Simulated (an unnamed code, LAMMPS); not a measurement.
**What do other settings change for glassy 62SiO2-36CaO-2P2O5 (mol %) (123 atoms)?**

Density of this cell: 2.67 g/cm³. The cell holds 123 atoms: 28 Si, 16 Ca, 2 P and 77 O. Cell: a = 11.918 Å, b = 11.918 Å, c = 11.918 Å, α = 90.0°, β = 90.0°, γ = 90.0°. 123 atoms (28 Si, 16 Ca, 2 P, 77 O) placed at random at 2.56 g/cm³, melted at 4000 K for 10 ps at fixed volume with the Morse and Coulomb pair potential with partial charges (Pedone, Malavasi, Menziani, Cormack and Segre, J. Phys. Chem. B 110, 11780 (2006)). Quenched from 4000 K to 300 K at 25 K/ps and fixed volume, held 10 ps at zero pressure, then minimised at fixed cell.

Geometry: as built.

Reference run: Kohn-Sham DFT, PBE, PAW (set soft_2), plane waves (unnamed code), cutoff 420 eV, Γ point, fermi-dirac smearing of 0.05 eV.

| Quantity | Value |
| --- | --- |
| r.m.s. force component | 1.02 eV/Å |
| pressure | 5.111 GPa |
| gap (highest filled to lowest empty level) | 3.554 eV |
| SCF cycles | 9 |
| time | 20 s on 8 threads of Arm Neoverse V2, shared host |

**Question.** The same geometry is run again with each of these changes. How far do the results move, and how long does each run take?
- cutoff 250 eV
- dispersion D3(BJ)+ATM
- spin polarised
- accuracy high
- k-mesh 2×2×2
- functional BLYP
- functional PBE0
- cutoff 300 eV
- scf.occupations.method = "tetrahedron_uncorrected" and scf.occupations.width removed

Differences are against the plane-wave reference (Kohn-Sham DFT, PBE, PAW (set soft_2), plane waves), whose r.m.s. force component is 1.02 eV/Å. Energies are set beside the reference only for runs with its functional, potentials and electron count. The program adds a Pulay correction for the finite basis to its stress, so pressure follows the cutoff otherwise than in a code without one. Times are for 8 threads of Arm Neoverse V2, shared host. The reference's time includes grids, which some other runs skip.

```tsv
run	Δ force, r.m.s. (meV/Å)	share of r.m.s. force (%)	Δ energy (meV/atom)	Δ pressure (GPa)	Δ gap (eV)	cycles	time	host memory (GiB)
reference	-	-	-	-	-	9	20 s	2.5
cutoff 250 eV	144	14.1	1172	2.4	-0.0933	11	11 s	1.4
dispersion D3(BJ)+ATM	6.73	0.660	-	-1.82	0	9	19 s	2.5
spin polarised §	0.013	0.0013	0	0	0	17	30 s	3.9
accuracy high	0.01	0.001	0	0	0	11	22 s	2.6
k-mesh 2×2×2	1.54	0.151	-0.367	0.0043	-1.0e-4	9	3.8 min	12
functional BLYP	26.8	2.62	-	1.59	0.0229	10	21 s	2.5
functional PBE0	212	20.8	-	-4.34	2.29	17	5.7 min	6.7
cutoff 300 eV	24.8	2.43	281	0.0314	-0.0267	10	15 s	1.7
scf.occupations.method = "tetrahedron_uncorrected" and scf.occupations.width removed	0.004	4.0e-4	0	0	0	9	20 s	2.5
```

§ No starting moments were typed, so this run doesn't test for magnetism.

Among the changes of functional, dispersion, potentials or spin set against this reference that can be judged, functional PBE0 moves the forces most, by 212 meV/Å r.m.s. (21 %). Left aside, for changing more than the model or being in doubt: spin polarised (0.013 meV/Å). Among numerical settings the force difference runs from 0.004 meV/Å (scf.occupations.method = "tetrahedron_uncorrected" and scf.occupations.width removed) to 144 meV/Å (cutoff 250 eV). The gap changes by +2.29 eV with PBE0. 

[Logs are printed without paths, hosts, clocks, repeated set-up lines and the standing remarks that a program may print on its own settings, such as how far it seeks lower states.]

[Hosts, paths, dates, database ids (printed as entryN), source tags and the programs' standing remarks are cut or masked in the printed files.]
